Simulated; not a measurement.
# V_Cl in NaCl (Fm-3m), charge 0, part 2 of 2

How does the lattice of NaCl (Fm-3m) respond to V_Cl at charge 0, and which states lie at the filling edge? The model is a cell of 54 host atoms with 1 Cl taken out.

Plane-wave PAW DFT, PBEsol; relaxation and single points of a defect supercell.

So far: The structure; Geometry, PBEsol.

## Step 3: Levels and charges at this geometry

Level of this step: plane-wave PAW DFT, PBEsol; single point of a neutral defect supercell on the structure relaxed with PBEsol; PAW set soft_1.

Defect states can disperse in a cell of this size, so the energy is taken again at a 2×2×2 shifted mesh, on the relaxed structure. This run also reports how far each state near the gap is spread, and the spin density at the nuclei.

The sampling is now a 2×2×2 shifted mesh.

The input, q0_M1.point/input.yaml:

```yaml
crystal:
  checkpoint: "../q0_M1.relax.run"
  host: checkpoint
basis:
  ecutwfc: 420
  xc_grid: 2
hamiltonian:
  xc: pbesol
  pseudopotentials: { kind: paw, paw: { folder: soft_1 }, xc_functional: pbe }
kpoints:
  mp_grid: { grid: [2, 2, 2], shift: [0.5, 0.5, 0.5] }
magnetization:
  spin_polarized: true
  initial_magnetization: 1
  spin_locking: { lock_magnetization: hard }
scf:
  occupations: { method: fermi_dirac, width: 0.01 }
  max_iter: 60
output:
  forces: true
  eigenvalues: true
  charged_corrections:
    epsilon: 2.56
    static_epsilon: 6.02
    defect_position: [0.5, 0.5, 0.5]
  eigenstates: { localisation: true }
  populations: true
  efg: {}
checkpoint:
  read: "../q0_M1.relax.run"
  write: "../q0_M1.point.run"
  compress: false
  write_wavefunctions: false
  write_every: 100000
```

Run with:

```bash
> dft run input.yaml --threads 4 --pin off --max-ram 7536MiB --backend cpu --events-out ev --progress --plain --runs-dir out
```

Numbers of over 12 decimals in the logs are rounded to 6 here.

The log of the run:

```text
[...]
crystal.checkpoint: the structure is that of <dir>, a `relax` run, at its step 3: its result, under pbesol at a charge of 0 e; 53 atoms read, 0 with a starting moment; crystal.structure_sha256 for this input is
[...]
Crystal: 53 atoms, lattice volume = 1186.628 Å³
Basis set: ecut = 420 eV, 23289 PW (Γ), exchange–correlation on 160×160×160 points (8 copies of the dense FFT grid, shifted against one another)
Bands: 266, of which v1, the nominal top of the filled ones, is band 213 counted from 1 (212 counted from 0)
Symmetry: 1 space group operations
[...]
k-points: 4 of 8 (time reversal used)
[...]
Stability of the state it starts from, as read at its close in the collinear treatment: not read negative (Ritz values of 1 − χ₀K, real part plus size of imaginary part, from 0.79 to 1.3, by its mixing steps under no symmetry); [...]
Starting moments: Σ|m| = 1 μB on 53 of 53 sites; this step starts from the density that it was given
[...]
iter 1 solved again at ethr=1.75e-6 eV; its pass at ethr=3.10e-3 eV (dr2=7.43e-3 eV) is discarded
[...]
SCF iter   7: F=-67522.590739 eV  HF=-67522.590739 eV  |F-HF|=2.91e-9  |Δ(HF+E_count)|=   3.91e-7  Δρ=3.31e-7 (↑3.15e-7 ↓3.31e-7)  dr2=7.42e-9  dr2_m=8.00e-11  M=1.000 μB ∫|m|=1.010 μB  ethr=1.91e-11  ⟨swp⟩=5.5  Hψ=7177  notcnv=0
SCF 1 converged in 7 iterations: F = -67522.590739 eV  dr2 = 7.42e-9
[...]
SCF converged after 7 iterations
[...]
Magnetization: 1.0000 μB (213.0000 up, 212.0000 down)
Absolute magnetization: 1.0105 μB (∫|ρ↑−ρ↓|, with the PAW one-centre terms)
[...]
Per-site moments (μB) at R_I (Å): [(0.000203465, 1.153055), (0.000508441, 1.154737), (0.000772059, 1.154989), [... 50 left out ...]
Free energy (F): -67522.590739 eV
[...]
Internal energy: -67522.590739 eV  (E = F + TS)
E sigma→0 (E₀):  -67522.590739 eV
Fermi energy:    5.512472 (↑ 5.868641, ↓ 3.383779) eV
[...]
--- Forces (eV/Å), atoms counted from 1 ---
  atom   1  Na     0.00193870    -0.00057701    -0.00136883
  atom   2  Cl     0.00125026     0.00097841     0.00181114
  [... 9 atoms left out ...]
  atom  12  Cl     0.01367803     0.00029967    -0.01326240
  [... 11 atoms left out ...]
  atom  24  Cl    -0.00043539     0.01381942    -0.01510039
  [... 3 atoms left out ...]
  atom  28  Na    -0.00131865     0.00114567     0.03711538
  atom  29  Cl     0.01271576     0.01497258    -0.00001811
  [... 2 atoms left out ...]
  atom  32  Na    -0.00177448     0.03303021    -0.00058687
  [... 1 atom left out ...]
  atom  34  Na    -0.03867361    -0.00120949     0.00090937
  [... 4 atoms left out ...]
  atom  39  Cl    -0.01385980     0.01465137     0.00135514
  [... 4 atoms left out ...]
  atom  44  Na     0.03817297    -0.00060513    -0.00146586
  [... 1 atom left out ...]
  atom  46  Na     0.00077365    -0.03801463    -0.00387109
  [... 3 atoms left out ...]
  atom  50  Na    -0.00011297    -0.00157516    -0.03713672
  [... 3 atoms left out ...]
  max |Σ_I F_I| component: 7.76e-7 eV/Å
--- PAW observables at the nuclei: V_zz in 10²¹ V/m², potentials from the cell's mean, atoms counted from 1 ---
  [... 22 lines on atoms farther from the defect left out ...]
  atom  12  Cl V_zz =    +0.230902   η = 0.3156   by run symmetry: allowed
            electrostatic potential = -1772.410293 V   contact ρ = 24196.013555 e/Å³   contact ρ_s (e/Å³): all electrons +0.283207, valence +0.287922
  [... 22 lines on atoms farther from the defect left out ...]
  atom  24  Cl V_zz =    +0.233930   η = 0.3099   by run symmetry: allowed
[...]
atom  28  Na V_zz =    +0.294465   η = 0.0076   by run symmetry: allowed
[...]
atom  29  Cl V_zz =    +0.234245   η = 0.3537   by run symmetry: allowed
[...]
atom  32  Na V_zz =    +0.293772   η = 0.0045   by run symmetry: allowed
[...]
atom  34  Na V_zz =    +0.290291   η = 0.0313   by run symmetry: allowed
[...]
atom  39  Cl V_zz =    +0.232212   η = 0.2995   by run symmetry: allowed
[...]
atom  44  Na V_zz =    +0.291193   η = 0.0100   by run symmetry: allowed
[...]
atom  46  Na V_zz =    +0.292077   η = 0.0082   by run symmetry: allowed
[...]
atom  50  Na V_zz =    +0.292634   η = 0.0132   by run symmetry: allowed
[...]
--- Band table (eV; the first three rows and the last of 8) ---
[...]
[... further k-points left out ...]
--- Löwdin populations: 53 sites ---
  site symbol       q [e]    m [muB]
     0     Na      8.3137     0.0002
     1     Cl      7.6479     0.0006
  [... 9 atoms left out ...]
    11     Cl      7.6507     0.0104
  [... 11 atoms left out ...]
    23     Cl      7.6507     0.0104
  [... 3 atoms left out ...]
    27     Na      8.3847     0.1067
    28     Cl      7.6506     0.0103
  [... 2 atoms left out ...]
    31     Na      8.3855     0.1078
  [... 1 atom left out ...]
    33     Na      8.3848     0.1068
  [... 4 atoms left out ...]
    38     Cl      7.6507     0.0104
  [... 4 atoms left out ...]
    43     Na      8.3847     0.1067
  [... 1 atom left out ...]
    45     Na      8.3847     0.1067
  [... 3 atoms left out ...]
    49     Na      8.3848     0.1069
  [... 3 atoms left out ...]
  spilling = 0.002841 (of n_electrons = 425.000000)
```

It took 3.4 min on 4 threads of Intel Xeon Platinum 8259CL at 2.50GHz (Skylake/Cascade Lake), shared host; peak memory 5.7 GiB.

Under PBEsol at a 2×2×2 shifted mesh the largest force component on this structure is 0.04 eV/Å.

From eigenstates.tsv, first k-point; energies on the run's zero. The participation number counts the atoms that a state is spread over, of 53; bands count from 0.

```csv
spin,band,energy (eV),occupation,participation,largest share on,share
down,206,0.756,1.00,25.8,Cl39,0.05
down,207,0.782,1.00,26.8,Cl53,0.05
down,208,0.823,1.00,27.3,Cl53,0.06
down,209,0.823,1.00,27.2,Cl2,0.06
down,210,0.942,1.00,27.0,Cl41,0.05
down,211,0.942,1.00,27.0,Cl6,0.05
down,212,5.819,0.00,22.9,Na32,0.08
down,213,6.817,0.00,34.8,Na32,0.06
down,214,7.497,0.00,49.6,Na32,0.03
down,215,7.824,0.00,35.2,Na34,0.07
down,216,7.824,0.00,35.2,Na32,0.07
up,207,0.778,1.00,26.2,Cl53,0.06
up,208,0.819,1.00,27.4,Cl53,0.06
up,209,0.819,1.00,27.4,Cl2,0.06
up,210,0.939,1.00,26.8,Cl41,0.05
up,211,0.939,1.00,26.8,Cl6,0.05
up,212,5.059,1.00,11.1,Na32,0.12
up,213,6.531,0.00,49.8,Na32,0.03
up,214,7.373,0.00,41.1,Na50,0.04
up,215,7.627,0.00,21.4,Na34,0.11
up,216,7.629,0.00,21.4,Na32,0.10
up,217,7.934,0.00,46.0,Na52,0.04
```

Under PBEsol at the first k-point of a 2×2×2 shifted mesh, the highest filled state is spin up, spread over 11 of 53 atoms, and the lowest empty one, 0.76 eV above it, is spin down, spread over 23 of 53 atoms.

Löwdin populations of the atoms near the centre, and their excess over far atoms of the same element, which can also hold differences between inequivalent host sites (the log counts sites from 0):

```csv
atom,distance from the centre (Å),electrons,excess
Na46,2.81,8.385,0.071
Na28,2.81,8.385,0.071
Na32,2.82,8.386,0.072
Na34,2.82,8.385,0.071
Na44,2.82,8.385,0.071
Na50,2.82,8.385,0.071
Cl24,3.95,7.651,0.002
Cl29,3.95,7.651,0.002
```

The atoms' spheres hold 0.20 of the 1 μB, none over 0.02 μB.

Isotropic hyperfine couplings from the contact spin densities (Fermi contact term with core polarisation, no dipolar part), the largest:

```csv
atom,isotope,distance from the centre (Å),contact spin density (e/Å³),A (MHz)
Na32,23Na,2.82,0.390,68.4
Na50,23Na,2.82,0.385,67.5
Na44,23Na,2.82,0.385,67.4
Na34,23Na,2.82,0.385,67.4
Na28,23Na,2.81,0.384,67.4
Na46,23Na,2.81,0.384,67.3
Cl10,35Cl,3.96,0.290,18.9
Cl29,35Cl,3.95,0.290,18.8
Cl26,35Cl,3.96,0.290,18.8
Cl33,35Cl,3.96,0.290,18.8
```

From the caveats of place-levels on the PBEsol run of this state at a 2×2×2 shifted mesh, each cut to its opening words:

- charge 0 (1 μB): its alignment with the host at atomic sites is doubtful: the cell is too small to show whether the defect's potential has decayed: take a larger one

## Step 4: Outcome

```json
{
 "charge": "0",
 "total moment": "1.00 μB, locked in the input",
 "energy gained in the first finished relaxation of this state as set up": "0.16 eV, from the randomly displaced start",
 "largest displacement from the ideal sites": "0.02 Å",
 "atoms nearest to the centre": "Na 2.81, Na 2.81, Na 2.82, Na 2.82, Na 2.82, Na 2.82 Å",
 "highest filled state at the first k-point": "spin up, spread over 11 of 53 atoms",
 "lowest empty state at the first k-point": "0.76 eV above it, spin down, spread over 23 of 53 atoms",
 "largest contact hyperfine coupling": "68 MHz (23Na, Na32)"
}
```

What this shows: At charge 0 the cell relaxes by 0.16 eV from its start (a figure that depends in part on that start) in its first finished relaxation; after the last one (PBEsol) atoms stand up to 0.02 Å from the ideal sites; at the first k-point the highest filled state is spread over 11 of 53 atoms and the lowest empty one lies 0.76 eV above it. place-levels (PBEsol) holds charge 0 at 1 μB, and puts (+1/0) at 4.08 eV and (0/−1) at 5.01 eV above the valence top, with a gap of 5.01 eV. The energy fell by 0.159 eV from the randomly displaced start; against the sites as typed, Na34 ends farthest off, by 0.02 Å, once the mean shift is taken out. Limits: PBEsol makes the gap too small and tends to spread out bound carriers.

[Logs are printed without paths, hosts, clocks, repeated set-up lines and the standing remarks that a program may print on its own settings, such as how far it seeks lower states.]

[Hosts, paths, dates, database ids (printed as entryN), source tags and the programs' standing remarks are cut or masked in the printed files.]

[A defect's name tells the site on which it was built; relaxed atoms can leave that site.]

[For some hosts the program warned that the k-mesh of the response run may be too coarse for force constants and the static dielectric constant; such warnings are not shown here.]
